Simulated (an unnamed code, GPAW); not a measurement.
# Optical response of Ni2TeSe (model structure), part 2 of 3

Aim: the dielectric function of Ni2TeSe (model structure), and the optical constants that follow from it. The structure is a model built here, which may or may not match a known phase. It was built so: 1 of the 2 Te atoms of the cell replaced by Se in the P6_3/mmc structure of NiTe. The cell is first relaxed with the unnamed code.

GPAW 26.7.0; DFT, revPBE, plane-wave PAW (GPAW data sets), scalar-relativistic, RPA, optical limit.

So far: The starting structure; Relaxation.

## 3. Ground state

First the ground state: is it a metal or has it a gap?

This step: DFT, revPBE, plane-wave PAW (GPAW data sets), scalar-relativistic, ground state (GPAW 26.7.0).

Contents of gs.py:

```python
from ase import Atoms
from ase.dft.bandgap import bandgap
from gpaw import GPAW, PW, FermiDirac

atoms = Atoms(['Te', 'Se', 'Ni', 'Ni'],
              cell=[[3.90266177, 0.00000000, 0.00000000],
                    [-1.95133088, 3.37980424, 0.00000000],
                    [0.00000000, 0.00000000, 5.29224520]],
              scaled_positions=[[0.33333333, 0.66666667, 0.25000000],
                                [0.66666667, 0.33333333, 0.75000000],
                                [1.00000000, 0.00000000, 0.50718847],
                                [1.00000000, 0.00000000, 0.99281153]],
              pbc=[True, True, True])
atoms.set_initial_magnetic_moments([0.0, 0.0, 1.0, 1.0])
atoms.calc = GPAW(mode=PW(400), xc='revPBE', kpts={'size': (7, 7, 4), 'gamma': True},
                  occupations=FermiDirac(0.05), maxiter=150, txt='gs.txt')
print('energy (eV)', atoms.get_potential_energy())
print('Fermi level (eV)', atoms.calc.get_fermi_level())
print('valence electrons', atoms.calc.get_number_of_electrons())
print('gap (eV)', bandgap(atoms.calc, output=None)[0])
print('direct gap (eV)', bandgap(atoms.calc, direct=True, output=None)[0])
print('moments', atoms.get_magnetic_moments().round(3).tolist())
atoms.calc.write('gs.gpw')
```

The run is started by

```
$ OMP_NUM_THREADS=1 python gs.py
```

Numbers of over 12 decimals in the logs are rounded to 6 here.

Output:

```text
__  _  _
 | _ |_)|_||  |
 |__||  | ||/\| - 26.7.0

Versions:
  Python: 3.12.14
  ASE:    3.29.0
  Numpy:  2.5.5
  Scipy:  1.18.1
  Libxc:  7.0.0

Input parameters:
  mode=PW(ecut=400.0),
  kpts=MonkhorstPack(size=(7, 7, 4), gamma=True),
  maxiter=150,
  occupations=Occupations(name='fermi-dirac', width=0.05, fixmagmom=False),
  xc=XC(name='revPBE')

Diagonalizing LCAO Hamiltonian
Converting LCAO to pw mode

                Ni
             Se

                Ni
         Te

Atoms  # Å, Bohr magnetons
|   | symbol |         x |        y |        z |    initial magnetic moments |
| 0 |     Te | -0.000000 | 2.253203 | 1.323061 | ( 0.0000,  0.0000,  0.0000) |
| 1 |     Se |  1.951331 | 1.126601 | 3.969184 | ( 0.0000,  0.0000,  0.0000) |
| 2 |     Ni |  3.902662 | 0.000000 | 2.684166 | ( 0.0000,  0.0000,  1.0000) |
| 3 |     Ni |  3.902662 | 0.000000 | 5.254202 | ( 0.0000,  0.0000,  1.0000) |

Unit cell  # Å
| periodic |         x |        y |        z |  lengths |     angles |
|      yes |  3.902662 | 0.000000 | 0.000000 | 3.902662 |  90.000000 |
|      yes | -1.951331 | 3.379804 | 0.000000 | 3.902662 |  90.000000 |
|      yes |  0.000000 | 0.000000 | 5.292245 | 5.292245 | 120.000000 |

Number of symmetries: 2
Symmetry operations  # r_c * U_cc + t_c -> r_c
|   | kind |            matrix            |
| 0 |  E   |  1, 0, 0,  0, 1, 0,  0, 0, 1 |
| 1 |  σ   |  0,-1, 0, -1, 0, 0,  0, 0, 1 |

BZ-sampling:
  Number of BZ points: 196
  Number of IBZ points: 60

  Monkhorst-Pack size: [7, 7, 4]
  Monkhorst-Pack shift: [0.0, 0.0, 0.125]

K-points  # in reciprocal-cell coordinates
|     |                                coordinates |     weight |
|   0 | (  0.00000000,   0.00000000,   0.00000000) | 0.00510204 |
|   1 | (  0.00000000,   0.00000000,   0.25000000) | 0.01020408 |
|   2 | (  0.00000000,   0.00000000,   0.50000000) | 0.00510204 |
|   3 | (  0.14285714,  -0.14285714,  -0.25000000) | 0.01020408 |
|   4 | (  0.14285714,  -0.14285714,   0.00000000) | 0.01020408 |
|   5 | (  0.14285714,  -0.14285714,   0.25000000) | 0.01020408 |
|   6 | (  0.14285714,  -0.14285714,   0.50000000) | 0.01020408 |
|   7 | (  0.14285714,   0.00000000,  -0.25000000) | 0.02040816 |
|   8 | (  0.14285714,   0.00000000,   0.00000000) | 0.02040816 |
|   9 | (  0.14285714,   0.00000000,   0.25000000) | 0.02040816 |
| ... |                                            |            |
|  59 | (  0.42857143,   0.42857143,   0.50000000) | 0.01020408 |

Plane wave coefficients: 1283
Cutoff: 400.0 eV

Spin-components: 2 (collinear spins)
Bands:           32
Projectors:      22
Spin-degeneracy: 1
Datatype:        complex128

Parallelization:
  kpt:    1
  domain: 1
  band:   1

Density:
  Valence electrons: 44.0
  Components: 2
  Grid points: [20 20 25]
  Charge: 0.0  # |e|

Potential:
  Grid points: [20 20 25]

species:
  Te:
    name:    Tellurium
    id:
    Z:       52.0
    valence: 6
    core:    46
    charge:  0.0  # [|e|]
    compensation charges:
      type: gauss
      rc: 0.36  # [Å]
      lmax: 2
    cutoffs:
      filter: 2.09  # [Å]
      core: 3.17  # [Å]
    projectors
    | kind |    occ | energy [eV] | rcut [Å] |
    |   5s |  2.000 |     -15.027 |    1.180 |
    |   5p |  4.000 |      -5.913 |    1.196 |
    |    s |        |      12.185 |    1.180 |
    |    p |        |      21.299 |    1.196 |
    |    d |        |       0.000 |    1.238 |

    Using partial waves for Te as LCAO basis

  Se:
    name:    Selenium
    id:
    Z:       34.0
    valence: 6
    core:    28
    charge:  0.0  # [|e|]
    compensation charges:
      type: gauss
      rc: 0.27  # [Å]
      lmax: 2
    cutoffs:
      filter: 1.77  # [Å]
      core: 2.67  # [Å]
    projectors
    | kind |    occ | energy [eV] | rcut [Å] |
    |   4s |  2.000 |     -17.218 |    0.847 |
    |   4p |  4.000 |      -6.473 |    1.005 |
    |    s |        |       9.994 |    0.847 |
    |    p |        |      20.738 |    1.005 |
    |    d |        |       0.000 |    0.847 |

    Using partial waves for Se as LCAO basis

  Ni:
    name:    Nickel
    id:
    Z:       28.0
    valence: 16
    core:    12
    charge:  0.0  # [|e|]
    compensation charges:
      type: gauss
      rc: 0.36  # [Å]
      lmax: 2
    cutoffs:
      filter: 2.14  # [Å]
      core: 1.98  # [Å]
    projectors
    | kind |    occ | energy [eV] | rcut [Å] |
    |   4s |  2.000 |      -5.570 |    1.164 |
    |   3p |  6.000 |     -71.384 |    1.207 |
    |   4p |  0.000 |      -1.198 |    1.207 |
    |   3d |  8.000 |      -8.815 |    1.138 |
    |    s |        |      21.642 |    1.164 |
    |    d |        |      18.396 |    1.138 |

    Using partial waves for Ni as LCAO basis

Reference energy: -333649.378499  # eV

eigensolver:
  PPCG
  Converge bands: occupied
  niter=2

density mixing:
  MSR1-Mixer
  Pratt-step length: 0.05
  Maximum mixing coefficient: 0.75
  Old densities: 10
  SVD Regularization: 0.005
  Good broyden scale: 1.0
  Trust region scale: 1.0
  Backstep threshold: 4.0
  History deletion threshold: 6.0
  Fourier metric: weight=20.0, sigma=0.015

occupation numbers:
  Fermi-Dirac:
    width: 0.0500  # eV

poisson solver:
  ecut: 3200.0  # eV

xc functional:
  name: revPBE with 2 nearest neighbor stencil

convergence criteria:
- Maximum [total energy] change in last 3 cyles: 0.0005 eV / valence electron
- Maximum integral of absolute [dens]ity change: 0.0001 electrons / valence electron
- Maximum integral of absolute [eigenst]ate change: 4e-08 eV^2 / valence electron
maximum number of iterations: 150

SCF iterations
|iter     |      energy | eigst |  dens |  magmom |
|iter:   1||  -23.180380 | +0.25 |       |  +2.0012|
|iter:   2||  -21.389149 | -1.59 | -0.89 |  +1.9218|
|iter:   3||  -20.240608 | -1.28 | -1.00 |  +1.5695|
|iter:   4||  -20.278523 | -2.33 | -1.40 |  +1.3493|
|iter:   5||  -20.336983 | -2.30 | -1.45 |  +0.8168|
|iter:   6||  -20.367149 | -3.17 | -1.89 |  +0.3894|
|iter:   7||  -20.424444 | -3.03 | -2.20 |  +0.2312|
|iter:   8||  -20.373234 | -3.02 | -1.83 |  +0.2132|
|iter:   9||  -20.373519 | -3.87 | -2.25 |  +0.1303|
|iter:  10||  -20.374538c| -4.07 | -2.49 |  +0.0439|
|iter:  11||  -20.374766c| -5.10 | -2.93 |  +0.0265|
|iter:  12||  -20.374824c| -5.70 | -3.39 |  +0.0105|
|iter:  13||  -20.374830c| -6.79 | -3.93 |  +0.0051|
|iter:  14||  -20.374832c| -7.30 | -4.27c|  +0.0014|
|iter:  15||  -20.374832c| -7.99c| -4.78c|  +0.0002|

Converged in 15 steps
Energy contributions relative to reference atoms: (reference = -333649.378499)

Energy contributions:
  Kinetic:          29.736446
  Coulomb:         -23.320776
  Zero:              0.252949
  External:          0.000000
  Xc:              -27.030023
  Entropy:          -0.026858
  Spinorbit:         0.000000
  ----------------------------
  Free energy:     -20.388261
  Extrapolated:    -20.374832

dipole moment: (-8.786106, -12.966111, 9.540827)  # |e|*Ang

Total magnetic moment: (0.000000, 0.000000, 0.000223)

Local magnetic moments
|        x |        y |         z |
| 0.000000 | 0.000000 |  0.000026 |  # Te   0
| 0.000000 | 0.000000 | -0.000017 |  # Se   1
| 0.000000 | 0.000000 |  0.000123 |  # Ni   2
| 0.000000 | 0.000000 | -0.000012 |  # Ni   3

Fermi level: 8.452
Eigenvalues  # (at kpt = [0.000, 0.000, 0.000])
| band index |      eig [eV] | occ [0-1] |      eig [eV] | occ [0-1] |
|          0 |       -55.033 |     1.000 |       -55.033 |     1.000 |
|        ... |               |           |               |           |
|         13 |         6.254 |     1.000 |         6.254 |     1.000 |
|         14 |         6.626 |     1.000 |         6.626 |     1.000 |
|         15 |         6.626 |     1.000 |         6.626 |     1.000 |
|         16 |         7.281 |     1.000 |         7.281 |     1.000 |
|         17 |         7.281 |     1.000 |         7.281 |     1.000 |
|         18 |         7.371 |     1.000 |         7.371 |     1.000 |
|         19 |         7.372 |     1.000 |         7.372 |     1.000 |
|         20 |         8.428 |     0.618 |         8.428 |     0.618 |
|         21 |         9.194 |     0.000 |         9.194 |     0.000 |
|         22 |         9.956 |     0.000 |         9.956 |     0.000 |
|         23 |         9.956 |     0.000 |         9.956 |     0.000 |
|         24 |        10.544 |     0.000 |        10.544 |     0.000 |
|         25 |        12.099 |     0.000 |        12.099 |     0.000 |
|         26 |        14.108 |     0.000 |        14.108 |     0.000 |
|         27 |        14.108 |     0.000 |        14.108 |     0.000 |
|         28 |        16.761 |     0.000 |        16.762 |     0.000 |
|        ... |               |           |               |           |
|         31 |        18.383 |     0.000 |        18.383 |     0.000 |

No gap
No difference between direct/indirect transitions

--- standard output ---
energy (eV) -20.374832
Fermi level (eV) 8.451838
valence electrons 44.0
gap (eV) 0.0
direct gap (eV) 0.0
moments [0.0, -0.0, 0.0, -0.0]
```

This step gave:

| Item | Value |
| --- | --- |
| energy | -20.37 eV |
| Fermi energy | 8.452 eV |
| electrons | 44 |

There are states at the Fermi level within the smearing, so the occupations stay smeared and the carriers get a Drude term.

## 4. Bands for the response

The response needs many more empty bands than the density does.

This step: DFT, revPBE, plane-wave PAW (GPAW data sets), scalar-relativistic, bands at fixed density (GPAW 26.7.0).

Contents of nscf.py:

```python
from ase.dft.bandgap import bandgap
from gpaw import GPAW, FermiDirac

calc = GPAW('gs.gpw').fixed_density(kpts={'size': (12, 12, 6), 'gamma': True}, nbands=62, convergence={'bands': 56},
                                    occupations=FermiDirac(0.05), txt='nscf.txt')
print('gap (eV)', bandgap(calc, output=None)[0])
print('direct gap (eV)', bandgap(calc, direct=True, output=None)[0])
print('top band over the Fermi level (eV)', min(calc.get_eigenvalues(kpt=k)[55] for k in range(len(calc.get_ibz_k_points()))) - calc.get_fermi_level())
calc.write('full.gpw', mode='all')
```

The run is started by

```
$ OMP_NUM_THREADS=1 python nscf.py
```

Output:

```text
Diagonalizing LCAO Hamiltonian
Converting LCAO to pw mode
convergence criteria:
- Maximum integral of absolute [eigenst]ate change: 4e-08 eV^2 / valence electron
maximum number of iterations: 150

SCF iterations
|iter     |      energy | eigst |  dens |  magmom |
|iter:   1||             | +3.13 |       |  +0.0002|
|iter:   2||             | +2.21 |       |  +0.0002|
|iter:   3||             | +1.25 |       |  +0.0002|
|iter:   4||             | +0.21 |       |  +0.0002|
|iter:   5||             | -0.59 |       |  +0.0002|
|iter:   6||             | -1.43 |       |  +0.0002|
|iter:   7||             | -2.18 |       |  +0.0002|
|iter:   8||             | -2.98 |       |  +0.0002|
|iter:   9||             | -3.71 |       |  +0.0002|
|iter:  10||             | -4.47 |       |  +0.0002|
|iter:  11||             | -5.18 |       |  +0.0002|
|iter:  12||             | -5.87 |       |  +0.0002|
|iter:  13||             | -6.53 |       |  +0.0002|
|iter:  14||             | -7.12 |       |  +0.0002|
|iter:  15||             | -7.59c|       |  +0.0002|
SCF steps: 15
  __  _  _
 | _ |_)|_||  |
 |__||  | ||/\| - 26.7.0

Versions:
  Python: 3.12.14
  ASE:    3.29.0
  Numpy:  2.5.5
  Scipy:  1.18.1
  Libxc:  7.0.0

Input parameters:
  mode=PW(ecut=400.0),
  convergence={'bands': 56},
  gpts=array([20, 20, 25]),
  kpts=MonkhorstPack(size=(12, 12, 6), gamma=True),
  maxiter=150,
  nbands=62,
  occupations=Occupations(name='fermi-dirac', width=0.05, fixmagmom=False),
  parallel={},
  xc=XC(name='revPBE')

--- standard output ---
gap (eV) 0.0
direct gap (eV) 0.0
top band over the Fermi level (eV) 26.187644
```

(Part 2 of 3 ends here.)

[Machine, clock and banner lines and Python warnings are left out of the logs.]

[Logs are printed without paths, hosts, clocks, repeated set-up lines and the standing remarks that a program may print on its own settings, such as how far it seeks lower states.]

[Hosts, paths, dates, database ids (printed as entryN), source tags and the programs' standing remarks are cut or masked in the printed files.]
